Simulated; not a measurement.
**The self-interstitial Ga_i (8-fold void) in ZnGa2S4 (P-42m) at charge 0**

How does the lattice of ZnGa2S4 (P-42m) respond to Ga_i (8-fold void) at charge 0, and which states lie at the filling edge? The model is a cell of 56 host atoms with 1 Ga put in.

Method: plane-wave PAW DFT, PBEsol; relaxation and single points of a defect supercell.

### Step 1. The starting structure

The cell holds 57 atoms: 8 Zn, 17 Ga and 32 S. Its edges and angles: a = 10.316 Å, b = 10.316 Å, c = 10.649 Å, α = 90.0°, β = 90.0°, γ = 90.0°. It derives from ZnGa2S4 (space group P-42m). Nearest the centre at fractional (0.000, 1.000, 0.250): Ga57 at 0.00 Å, S20 at 2.38 Å, S5 at 2.38 Å, S35 at 2.38 Å, S46 at 2.38 Å, Ga16 at 2.58 Å, Ga31 at 2.58 Å, Ga3 at 2.58 Å.

Structure file:

```xyz
57
Lattice="10.3158 0.0000 0.0000 0.0000 10.3158 0.0000 0.0000 0.0000 10.6494" Properties=species:S:1:pos:R:3 pbc="T T T"
Zn    0.0000    0.0000    0.0000
Ga    0.0000    2.5790    2.6623
Ga    2.5790    0.0000    2.6623
S     3.7887    3.7887    1.2783
S     1.3692    1.3692    1.2783
S     1.3692    3.7887    4.0464
S     3.7887    1.3692    4.0464
Zn    0.0000    0.0000    5.3247
Ga    0.0000    2.5790    7.9870
Ga    2.5790    0.0000    7.9870
S     3.7887    3.7887    6.6030
S     1.3692    1.3692    6.6030
S     1.3692    3.7887    9.3710
S     3.7887    1.3692    9.3710
Zn    0.0000    5.1579    0.0000
Ga    0.0000    7.7369    2.6623
Ga    2.5790    5.1579    2.6623
S     3.7887    8.9466    1.2783
S     1.3692    6.5271    1.2783
S     1.3692    8.9466    4.0464
S     3.7887    6.5271    4.0464
Zn    0.0000    5.1579    5.3247
Ga    0.0000    7.7369    7.9870
Ga    2.5790    5.1579    7.9870
S     3.7887    8.9466    6.6030
S     1.3692    6.5271    6.6030
S     1.3692    8.9466    9.3710
S     3.7887    6.5271    9.3710
Zn    5.1579    0.0000    0.0000
Ga    5.1579    2.5790    2.6623
Ga    7.7369    0.0000    2.6623
S     8.9466    3.7887    1.2783
S     6.5271    1.3692    1.2783
S     6.5271    3.7887    4.0464
S     8.9466    1.3692    4.0464
Zn    5.1579    0.0000    5.3247
Ga    5.1579    2.5790    7.9870
Ga    7.7369    0.0000    7.9870
S     8.9466    3.7887    6.6030
S     6.5271    1.3692    6.6030
S     6.5271    3.7887    9.3710
S     8.9466    1.3692    9.3710
Zn    5.1579    5.1579    0.0000
Ga    5.1579    7.7369    2.6623
Ga    7.7369    5.1579    2.6623
S     8.9466    8.9466    1.2783
S     6.5271    6.5271    1.2783
S     6.5271    8.9466    4.0464
S     8.9466    6.5271    4.0464
Zn    5.1579    5.1579    5.3247
Ga    5.1579    7.7369    7.9870
Ga    7.7369    5.1579    7.9870
S     8.9466    8.9466    6.6030
S     6.5271    6.5271    6.6030
S     6.5271    8.9466    9.3710
S     8.9466    6.5271    9.3710
Ga    0.0000   10.3158    2.6623
```

Known beforehand: the electronic dielectric constant, (6.37, 6.37, 6.30), and the static one, (9.81, 9.81, 9.20), computed on the host (DFPT, PBEsol).

The cell's shortest repeat is 10.3 Å.

Spin is on, and the cell's moment is fixed at 1 μB.

### Step 2. Relaxing the atoms, PBEsol

Random displacements of about 0.05 Å break the site symmetry at the start, so that the relaxation can reach a distorted minimum if there is one. Forces are taken at one point at (¼, ¼, ¼). The electron count is odd, so at least one spin is unpaired; this run locks the moment at 1 μB.

File q0_M1.relax/input.yaml:

```yaml
crystal:
  lattice:
    - [5.15790127, 0.0, 0.0]
    - [0.0, 5.15790127, 0.0]
    - [0.0, 0.0, 5.32468089]
  atoms:
    - { symbol: Zn, position: [0.0, 0.0, 0.0] }
    - { symbol: Ga, position: [0.0, 0.5, 0.5] }
    - { symbol: Ga, position: [0.5, 0.0, 0.5] }
    - { symbol: S, position: [0.73454701, 0.73454701, 0.24007607] }
    - { symbol: S, position: [0.26545299, 0.26545299, 0.24007607] }
    - { symbol: S, position: [0.26545299, 0.73454701, 0.75992393] }
    - { symbol: S, position: [0.73454701, 0.26545299, 0.75992393] }
  supercell: [2, 2, 2]
  defects: [{ interstitial: { symbol: Ga, position: [0.0, 1.0, 0.25] } }]
basis:
  ecutwfc: 420
  xc_grid: 2
hamiltonian:
  xc: pbesol
kpoints:
  mp_grid: { grid: [1, 1, 1], shift: [0.25, 0.25, 0.25] }
magnetization:
  spin_polarized: true
  initial_magnetization: 1
  spin_locking: { lock_magnetization: hard }
scf:
  occupations: { method: fixed }
  max_iter: 60
output:
  forces: true
  charged_corrections: { epsilon: [6.37, 6.37, 6.3], static_epsilon: [9.81, 9.81, 9.2] }
relax:
  f_tol: 0.02
  max_steps: 80
  random_displacement: { amplitude: 0.05, seed: 8791 }
checkpoint:
  write: "../q0_M1.relax.run"
  compress: false
  write_wavefunctions: true
  write_every: 100000
```

Started as:

```
$ dft run input.yaml --threads 4 --pin off --max-ram 6594MiB --backend cpu --events-out ev --progress --plain --runs-dir out
```

Numbers of over 12 decimals in the logs are rounded to 6 here.

Log:

```text
[... repeated set-up lines and file paths are left out, and long positions are rounded to six places ...]
Engine: dft, x86_64-unknown-linux-gnu
Pseudopotentials: kind: paw
Pseudopotential: Zn, paw, valence charge 12, recommended cutoff 420 eV (normal), Zn.paw
Pseudopotential: Ga, paw, valence charge 13, recommended cutoff 420 eV (normal), Ga.paw
Pseudopotential: S, paw, valence charge 6, recommended cutoff 420 eV (normal), S.paw
Functional definition: PBEsol
  exchange = pbesol_x
  correlation = pbesol_c
Crystal: 57 atoms, lattice volume = 1133.260 Å³
Basis set: ecut = 420 eV, 22207 PW (Γ), exchange–correlation on 144×144×144 points (8 copies of the dense FFT grid, shifted against one another)
Bands: 312, of which v1, the nominal top of the filled ones, is band 255 counted from 1 (254 counted from 0)
Symmetry: 1 space group operations
k-points: 1
Non-local potential: Zn, projectors of the file, l = 0: 2, l = 1: 2, l = 2: 3, l = 3: 1
Non-local potential: Ga, projectors of the file, l = 0: 2, l = 1: 2, l = 2: 3, l = 3: 1
Non-local potential: S, projectors of the file, l = 0: 2, l = 1: 2, l = 2: 2
PAW form: soft (Blöchl's): semilocal exchange-correlation on the pseudo side does not see the compensation charge
PAW frozen core: Zn, regenerated for the run's functional, and the local potential with it (the file was generated under x = pbe(κ = 0.804, μ = 0.219515), c = pbe(β = 0.066725))
PAW frozen core: Ga, regenerated for the run's functional, and the local potential with it (the file was generated under x = pbe(κ = 0.804, μ = 0.219515), c = pbe(β = 0.066725))
PAW frozen core: S, regenerated for the run's functional, and the local potential with it (the file was generated under x = pbe(κ = 0.804, μ = 0.219515), c = pbe(β = 0.066725))
PAW one-centre angular grid: Zn, 590 points (default); XC on 64 Gauss nodes
PAW one-centre angular grid: Ga, 590 points (default); XC on 64 Gauss nodes
PAW one-centre angular grid: S, 110 points (default); XC on 64 Gauss nodes
Initial density: superposition of atomic densities (chi_scale 0.1, normalization cell, long waves kept (reshape's long-wave potential 0.06 eV rms))
Starting moments: Σ|m| = 1 μB on 57 of 57 sites
Initial wavefunctions: pseudopotential atomic-orbital guess
Functional: x = pbesol(κ = 0.804, μ = 0.123457), c = pbesol(β = 0.046)
SCF iter   1: F=—  HF=-118237.560440 eV  |F-HF|=—  |Δ(HF+E_count)|=         —  Δρ=1.88e-2 (↑1.88e-2 ↓1.85e-2)  dr2=1.87e1  dr2_m=2.87e-2  M=1.000 μB ∫|m|=1.041 μB  β_m=0.30  ethr=3.10e-3  ⟨swp⟩=4.0  Hψ=1928  notcnv=0  defer=102
preconditioner: auto → Resta (q_TF=auto, 2.388 Å⁻¹)  ε∞=4.9  [insulator: Δε(μ)=0.109 eV  Ē_g=12.547 eV  n_scr=252 (ndim 8)  ℏωp=24.9 eV  f_vac=0.000  ε∞_Penn≈4.9]
spin=Collinear: Resta preconditioning applied to the charge; magnetization (m = ρ↑ − ρ↓) channel mixes plain (no charge-response kernel on spin).
SCF iter   2: F=—  HF=-118234.153318 eV  |F-HF|=—  |Δ(HF+E_count)|=    3.41e0  Δρ=1.31e-2 (↑1.28e-2 ↓1.31e-2)  dr2=7.96e0  dr2_m=1.29e-2  M=1.000 μB ∫|m|=1.046 μB  β_m=0.53  ethr=3.10e-3  ⟨swp⟩=2.5  Hψ=905  notcnv=0  defer=108
SCF iter   3: F=—  HF=-118232.395340 eV  |F-HF|=—  |Δ(HF+E_count)|=    1.76e0  Δρ=4.88e-3 (↑4.88e-3 ↓4.67e-3)  dr2=8.89e-1  dr2_m=2.98e-3  M=1.000 μB ∫|m|=1.073 μB  β_m=0.51  ethr=1.56e-3  ⟨swp⟩=2.0  Hψ=807  notcnv=0  defer=108
SCF iter   4: F=—  HF=-118232.211744 eV  |F-HF|=—  |Δ(HF+E_count)|=   1.84e-1  Δρ=2.11e-3 (↑2.11e-3 ↓1.79e-3)  dr2=1.87e-1  dr2_m=4.11e-3  M=1.000 μB ∫|m|=1.094 μB  β_m=0.59  ethr=1.75e-4  ⟨swp⟩=2.0  Hψ=1032  notcnv=0  defer=110
SCF iter   5: F=—  HF=-118232.229908 eV  |F-HF|=—  |Δ(HF+E_count)|=   1.82e-2  Δρ=2.34e-3 (↑2.34e-3 ↓8.13e-4)  dr2=2.59e-1  dr2_m=1.10e-2  M=1.000 μB ∫|m|=1.104 μB  β_m=0.51  ethr=3.67e-5  ⟨swp⟩=3.0  Hψ=1189  notcnv=0  defer=111
SCF iter   6: F=—  HF=-118232.218507 eV  |F-HF|=—  |Δ(HF+E_count)|=   1.14e-2  Δρ=5.57e-4 (↑5.57e-4 ↓4.18e-4)  dr2=1.67e-2  dr2_m=3.19e-4  M=1.000 μB ∫|m|=1.097 μB  β_m=0.50  ethr=3.67e-5  ⟨swp⟩=2.5  Hψ=790  notcnv=0  defer=111
SCF iter   7: F=—  HF=-118232.220033 eV  |F-HF|=—  |Δ(HF+E_count)|=   1.53e-3  Δρ=3.38e-4 (↑3.38e-4 ↓2.26e-4)  dr2=4.85e-3  dr2_m=1.64e-4  M=1.000 μB ∫|m|=1.098 μB  β_m=0.70  ethr=3.27e-6  ⟨swp⟩=2.0  Hψ=801  notcnv=0  defer=111
SCF iter   8: F=—  HF=-118232.222007 eV  |F-HF|=—  |Δ(HF+E_count)|=   1.97e-3  Δρ=1.38e-4 (↑1.38e-4 ↓1.03e-4)  dr2=8.63e-4  dr2_m=2.04e-5  M=1.000 μB ∫|m|=1.100 μB  β_m=0.69  ethr=9.52e-7  ⟨swp⟩=2.0  Hψ=900  notcnv=0  defer=110
SCF iter   9: F=—  HF=-118232.222294 eV  |F-HF|=—  |Δ(HF+E_count)|=   2.87e-4  Δρ=1.04e-4 (↑1.04e-4 ↓4.53e-5)  dr2=4.02e-4  dr2_m=2.23e-5  M=1.000 μB ∫|m|=1.100 μB  β_m=0.80  ethr=1.69e-7  ⟨swp⟩=2.0  Hψ=1029  notcnv=0  defer=111
SCF iter  10: F=—  HF=-118232.222348 eV  |F-HF|=—  |Δ(HF+E_count)|=   5.41e-5  Δρ=3.56e-5 (↑3.56e-5 ↓3.09e-5)  dr2=4.64e-5  dr2_m=9.89e-7  M=1.000 μB ∫|m|=1.100 μB  β_m=0.69  ethr=7.90e-8  ⟨swp⟩=2.0  Hψ=975  notcnv=0  defer=111
SCF iter  11: F=—  HF=-118232.222337 eV  |F-HF|=—  |Δ(HF+E_count)|=   1.03e-5  Δρ=1.11e-5 (↑1.11e-5 ↓9.58e-6)  dr2=4.77e-6  dr2_m=9.65e-8  M=1.000 μB ∫|m|=1.100 μB  β_m=0.63  ethr=1.96e-9  ⟨swp⟩=2.0  Hψ=2017  notcnv=0
SCF iter  12: F=-118232.222337 eV  HF=-118232.222337 eV  |F-HF|=1.93e-8  |Δ(HF+E_count)|=   2.56e-7  Δρ=3.26e-6 (↑3.26e-6 ↓3.08e-6)  dr2=4.67e-7  dr2_m=1.08e-8  M=1.000 μB ∫|m|=1.100 μB  ethr=9.37e-10  ⟨swp⟩=3.0  Hψ=1416  notcnv=0
SCF 1 converged in 12 iterations: F = -118232.222337 eV  dr2 = 4.67e-7
  greatest PAW one-centre occupation: 0.995 electrons in one spin orbital (limit 2), on the Ga atom at site 30 (counted from 0), in its partial waves of l = 2
relax step   1: F+E_penalty+E_count = -118232.22233713 eV  Δ(F+E_penalty+E_count) = +0.000e0 eV  max|allowed force component| = 3.503e0 eV/Å  Δτ_max = 0.0000 Å  (12 SCF iters, dr2 threshold 1.00e-5 eV, accepted)
[... the SCF cycles and remarks between the steps are left out from here to the last step ...]
relax step   2: F+E_penalty+E_count = -118234.29543089 eV  Δ(F+E_penalty+E_count) = -2.073e0 eV  max|allowed force component| = 1.407e0 eV/Å  Δτ_max = 0.1545 Å  (8 SCF iters, dr2 threshold 1.00e-4 eV, accepted)
relax step   3: F+E_penalty+E_count = -118234.97279672 eV  Δ(F+E_penalty+E_count) = -6.774e-1 eV  max|allowed force component| = 5.977e-1 eV/Å  Δτ_max = 0.1948 Å  (8 SCF iters, dr2 threshold 1.00e-4 eV, accepted)
relax step   4: F+E_penalty+E_count = -118235.34907239 eV  Δ(F+E_penalty+E_count) = -3.763e-1 eV  max|allowed force component| = 1.042e0 eV/Å  Δτ_max = 0.1789 Å  (7 SCF iters, dr2 threshold 5.76e-5 eV, accepted)
relax step   5: F+E_penalty+E_count = -118235.74002084 eV  Δ(F+E_penalty+E_count) = -3.909e-1 eV  max|allowed force component| = 7.934e-1 eV/Å  Δτ_max = 0.1940 Å  (6 SCF iters, dr2 threshold 1.00e-4 eV, accepted)
relax step   6: F+E_penalty+E_count = -118235.98591630 eV  Δ(F+E_penalty+E_count) = -2.459e-1 eV  max|allowed force component| = 1.303e0 eV/Å  Δτ_max = 0.1776 Å  (6 SCF iters, dr2 threshold 1.00e-4 eV, accepted)
relax step   7: F+E_penalty+E_count = -118236.17074138 eV  Δ(F+E_penalty+E_count) = -1.848e-1 eV  max|allowed force component| = 5.761e-1 eV/Å  Δτ_max = 0.2000 Å  (6 SCF iters, dr2 threshold 1.00e-4 eV, accepted)
relax step   8: F+E_penalty+E_count = -118236.30912737 eV  Δ(F+E_penalty+E_count) = -1.384e-1 eV  max|allowed force component| = 4.978e-1 eV/Å  Δτ_max = 0.1949 Å  (6 SCF iters, dr2 threshold 6.49e-5 eV, accepted)
relax step   9: F+E_penalty+E_count = -118236.32245347 eV  Δ(F+E_penalty+E_count) = -1.333e-2 eV  max|allowed force component| = 4.283e-1 eV/Å  Δτ_max = 0.1962 Å  (6 SCF iters, dr2 threshold 4.84e-5 eV, accepted)
relax step  10: F+E_penalty+E_count = -118236.38525062 eV  Δ(F+E_penalty+E_count) = -6.280e-2 eV  max|allowed force component| = 6.499e-2 eV/Å  Δτ_max = 0.0917 Å  (5 SCF iters, dr2 threshold 1.00e-4 eV, accepted)
relax step  11: F+E_penalty+E_count = -118236.39203533 eV  Δ(F+E_penalty+E_count) = -6.785e-3 eV  max|allowed force component| = 7.672e-2 eV/Å  Δτ_max = 0.1121 Å  (9 SCF iters, accepted)
relax step  12: F+E_penalty+E_count = -118236.39503517 eV  Δ(F+E_penalty+E_count) = -3.000e-3 eV  max|allowed force component| = 3.383e-2 eV/Å  Δτ_max = 0.0275 Å  (7 SCF iters, accepted)
relax step  13: F+E_penalty+E_count = -118236.39590264 eV  Δ(F+E_penalty+E_count) = -8.675e-4 eV  max|allowed force component| = 2.275e-2 eV/Å  Δτ_max = 0.0095 Å  (7 SCF iters, accepted)
SCF iter   1: F=—  HF=-118236.395777 eV  |F-HF|=—  |Δ(HF+E_count)|=         —  Δρ=1.28e-4 (↑9.80e-5 ↓1.28e-4)  dr2=4.43e-4  dr2_m=2.00e-5  M=1.000 μB ∫|m|=1.130 μB  β_m=0.30  ethr=6.87e-7  ⟨swp⟩=5.0  Hψ=1414  notcnv=0  defer=111
SCF iter   2: F=—  HF=-118236.395743 eV  |F-HF|=—  |Δ(HF+E_count)|=   3.35e-5  Δρ=8.90e-5 (↑7.07e-5 ↓8.90e-5)  dr2=1.92e-4  dr2_m=9.73e-6  M=1.000 μB ∫|m|=1.130 μB  β_m=0.60  ethr=8.70e-8  ⟨swp⟩=1.5  Hψ=682  notcnv=0  defer=111
SCF iter   3: F=—  HF=-118236.395717 eV  |F-HF|=—  |Δ(HF+E_count)|=   2.64e-5  Δρ=1.74e-5 (↑1.33e-5 ↓1.74e-5)  dr2=9.49e-6  dr2_m=4.84e-7  M=1.000 μB ∫|m|=1.130 μB  β_m=0.64  ethr=3.77e-8  ⟨swp⟩=2.0  Hψ=886  notcnv=0  defer=106
SCF iter   4: F=—  HF=-118236.396167 eV  |F-HF|=—  |Δ(HF+E_count)|=   4.50e-4  Δρ=4.57e-6 (↑4.57e-6 ↓4.47e-6)  dr2=8.71e-7  dr2_m=2.38e-8  M=1.000 μB ∫|m|=1.130 μB  β_m=0.65  ethr=1.87e-9  ⟨swp⟩=2.5  Hψ=888  notcnv=0  defer=106
SCF iter   5: F=—  HF=-118236.396167 eV  |F-HF|=—  |Δ(HF+E_count)|=   5.68e-8  Δρ=2.51e-6 (↑2.51e-6 ↓2.28e-6)  dr2=2.09e-7  dr2_m=3.43e-9  M=1.000 μB ∫|m|=1.130 μB  β_m=0.64  ethr=1.71e-10  ⟨swp⟩=2.0  Hψ=1027  notcnv=0  defer=106
SCF iter   6: F=-118236.396167 eV  HF=-118236.396167 eV  |F-HF|=1.85e-8  |Δ(HF+E_count)|=   8.59e-9  Δρ=9.72e-7 (↑9.72e-7 ↓9.51e-7)  dr2=3.90e-8  dr2_m=2.28e-10  M=1.000 μB ∫|m|=1.130 μB  ethr=1.96e-11  ⟨swp⟩=4.0  Hψ=1670  notcnv=0
SCF 14 converged in 6 iterations: F = -118236.396167 eV  dr2 = 3.90e-8
relax step  14: F+E_penalty+E_count = -118236.39616658 eV  Δ(F+E_penalty+E_count) = -2.639e-4 eV  max|allowed force component| = 7.703e-3 eV/Å  Δτ_max = 0.0086 Å  (6 SCF iters, accepted)
NSCF: frozen V_eff on 1 k-points
the band table was solved once a step of the walk had ended and its energy, with any forces and stress, was formed, with the checks that follow a solve (2530 applications of the Hamiltonian). They found nothing against the state; [...]
SCF converged after 6 iterations
Stability checked in part: among states of this total moment the steps that led to this state did not find it unstable. No probe was made; neither looks for a lower state of another moment (fixed_total_moment; see scf.lower_state_search)
Magnetization: 1.0000 μB (255.0000 up, 254.0000 down)
Absolute magnetization: 1.1049 μB (∫|ρ↑−ρ↓|, with the PAW one-centre terms)
Spin contamination: 0.0017 ħ² per cell (⟨S²⟩ above its minimum at these occupations)
Per-site moments (μB) at R_I (Å): [(0.000415349, 0.946553), (0.078039, 0.952373), (0.080755, 0.952593), [... 54 left out ...]
Free energy (F): -118236.396167 eV
Harris-Foulkes:  -118236.396167 eV  (|F-HF|=1.85e-8)
Internal energy: -118236.396167 eV  (E = F + TS)
E sigma→0 (E₀):  -118236.396167 eV
Fermi energy:    7.540605 (↑ 7.540605, ↓ 6.771720) eV
--- Per-component energies (eV) ---
  E_band       = -1185.213793
  E_kinetic    = 6440.231268
  E_local      = -57802.176359  (includes V_loc(G=0)·N_el)
  E_nonlocal   = 13109.547094
  E_hartree    = 25816.895810
  E_xc         = -5324.597023
  E_vxc        = -4202.843138  (∫ρ·V_xc dr)
  E_paw        = -66188.992037  (= ΣΔE_a)
  E_vpaw       = -10363.763225  (= ΣTr[D̂ρ^β])
  E_aug_tail   = -0.004872  (compensation charges beyond the density's cutoff)
  E_ewald      = -34310.331888
  E_core_change = 23.031840  (= ΣΔE_core)
  E_smearing   = -0.000000  (= −TS)
  E_closure    = 0.000000  (closes the sum)
  Σ components = -118236.396167   (vs F -118236.396167, Δ=0.00e0)
--- Forces (eV/Å), atoms counted from 1 ---
  atom   1  Zn     0.00021095    -0.00027033     0.00770314
  atom   2  Ga    -0.00120943     0.00443451    -0.00104920
  atom   3  Ga     0.00307290     0.00057111    -0.00157953
  [... 1 atom left out ...]
  atom   5  S      0.00094417     0.00033044    -0.00652206
  [... 2 atoms left out ...]
  atom   8  Zn     0.00286614     0.00229174    -0.00009016
  [... 7 atoms left out ...]
  atom  16  Ga     0.00066800    -0.00471533     0.00230639
  [... 3 atoms left out ...]
  atom  20  S     -0.00269273    -0.00122685     0.00272329
  [... 10 atoms left out ...]
  atom  31  Ga    -0.00567116     0.00139425    -0.00229743
  [... 3 atoms left out ...]
  atom  35  S      0.00239599    -0.00208953    -0.00053186
  [... 10 atoms left out ...]
  atom  46  S      0.00210966     0.00196749    -0.00409677
  [... 10 atoms left out ...]
  atom  57  Ga     0.00023980    -0.00151636     0.00334404
  max |Σ_I F_I| component: 2.92e-5 eV/Å
--- Band table (eV) ---
  k-point 0 ↑: bands = ["-8.6420", "-8.6078", "-8.6075", "-8.5883", [... 304 left out ...] "12.1984", "12.2751", "12.3318", "12.3851"]
  k-point 0 ↓: bands = ["-8.6410", "-8.6067", "-8.6060", "-8.5879", [... 304 left out ...] "12.2179", "12.2973", "12.3451", "12.4084"]
--- Relaxed structure (14 steps of the walk, 14 accepted, 0 SCFs on fresh bases) ---
  F+E_penalty+E_count = -118236.39616658 eV   max|allowed force component| = 7.703e-3 eV/Å
  atoms:
    - { symbol: Zn, position: [0.015039, 0.015415, -0.012940] }
    - { symbol: Ga, position: [0.027126, 0.253191, 0.218110] }
    - { symbol: Ga, position: [0.252514, 0.026934, 0.218486] }
    [... 1 atom left out ...]
    - { symbol: S, position: [0.163659, 0.163636, 0.061191] }
    [... 2 atoms left out ...]
    - { symbol: Zn, position: [-0.015801, -0.015643, 0.535273] }
    [... 7 atoms left out ...]
    - { symbol: Ga, position: [0.002743, 0.735420, 0.268577] }
    [... 3 atoms left out ...]
    - { symbol: S, position: [0.117846, 0.847900, 0.413330] }
    [... 10 atoms left out ...]
    - { symbol: Ga, position: [0.734681, 0.002966, 0.269046] }
    [... 3 atoms left out ...]
    - { symbol: S, position: [0.846675, 0.117705, 0.414290] }
    [... 10 atoms left out ...]
    - { symbol: S, position: [0.896727, 0.897364, 0.147464] }
    [... 10 atoms left out ...]
    - { symbol: Ga, position: [0.027011, 0.028647, 0.291854] }
```

It took 4 min on 4 threads of Intel Xeon Platinum 8488C (Sapphire Rapids), shared host; peak memory 3.8 GiB; 15 min of CPU time.

Step by step:

```tsv
step	energy less that of the first step (eV)	largest force component (eV/Å)
1	0.0000	3.5029
2	-2.0731	1.4067
3	-2.7505	0.5977
4	-3.1267	1.0416
5	-3.5177	0.7934
6	-3.7636	1.3030
7	-3.9484	0.5761
8	-4.0868	0.4978
9	-4.1001	0.4283
10	-4.1629	0.0650
11	-4.1697	0.0767
12	-4.1727	0.0338
13	-4.1736	0.0227
14	-4.1738	0.0077
```

The atoms that moved most (Å, from the sites as typed, ahead of the random displacement, the mean shift of all atoms taken out):

```tsv
atom	dx	dy	dz	length
S5	0.319	0.315	-0.627	0.771
Ga57	0.279	0.292	0.445	0.601
S46	0.304	0.307	0.291	0.521
S35	-0.212	-0.158	0.365	0.451
Ga2	0.280	0.029	-0.340	0.442
Zn8	-0.163	-0.165	0.375	0.441
S20	-0.153	-0.203	0.355	0.437
Ga3	0.026	0.274	-0.336	0.435
```

The largest force component ends at 0.0077 eV/Å, within the tolerance of 0.02 eV/Å. The energy fell by 4.17 eV, counted from the randomly displaced start.

Neighbours of Ga57 at the end:

```tsv
atom	distance (Å)
Ga2	2.446
S46	2.450
S35	2.450
Ga3	2.454
S20	2.455
Zn8	2.669
Ga31	3.037
Ga16	3.045
```

(Continued in part 2 of 2.)

[Logs are printed without paths, hosts, clocks, repeated set-up lines and the standing remarks that a program may print on its own settings, such as how far it seeks lower states.]

[Hosts, paths, dates, database ids (printed as entryN), source tags and the programs' standing remarks are cut or masked in the printed files.]

[A defect's name tells the site on which it was built; relaxed atoms can leave that site.]

[For some hosts the program warned that the k-mesh of the response run may be too coarse for force constants and the static dielectric constant; such warnings are not shown here.]
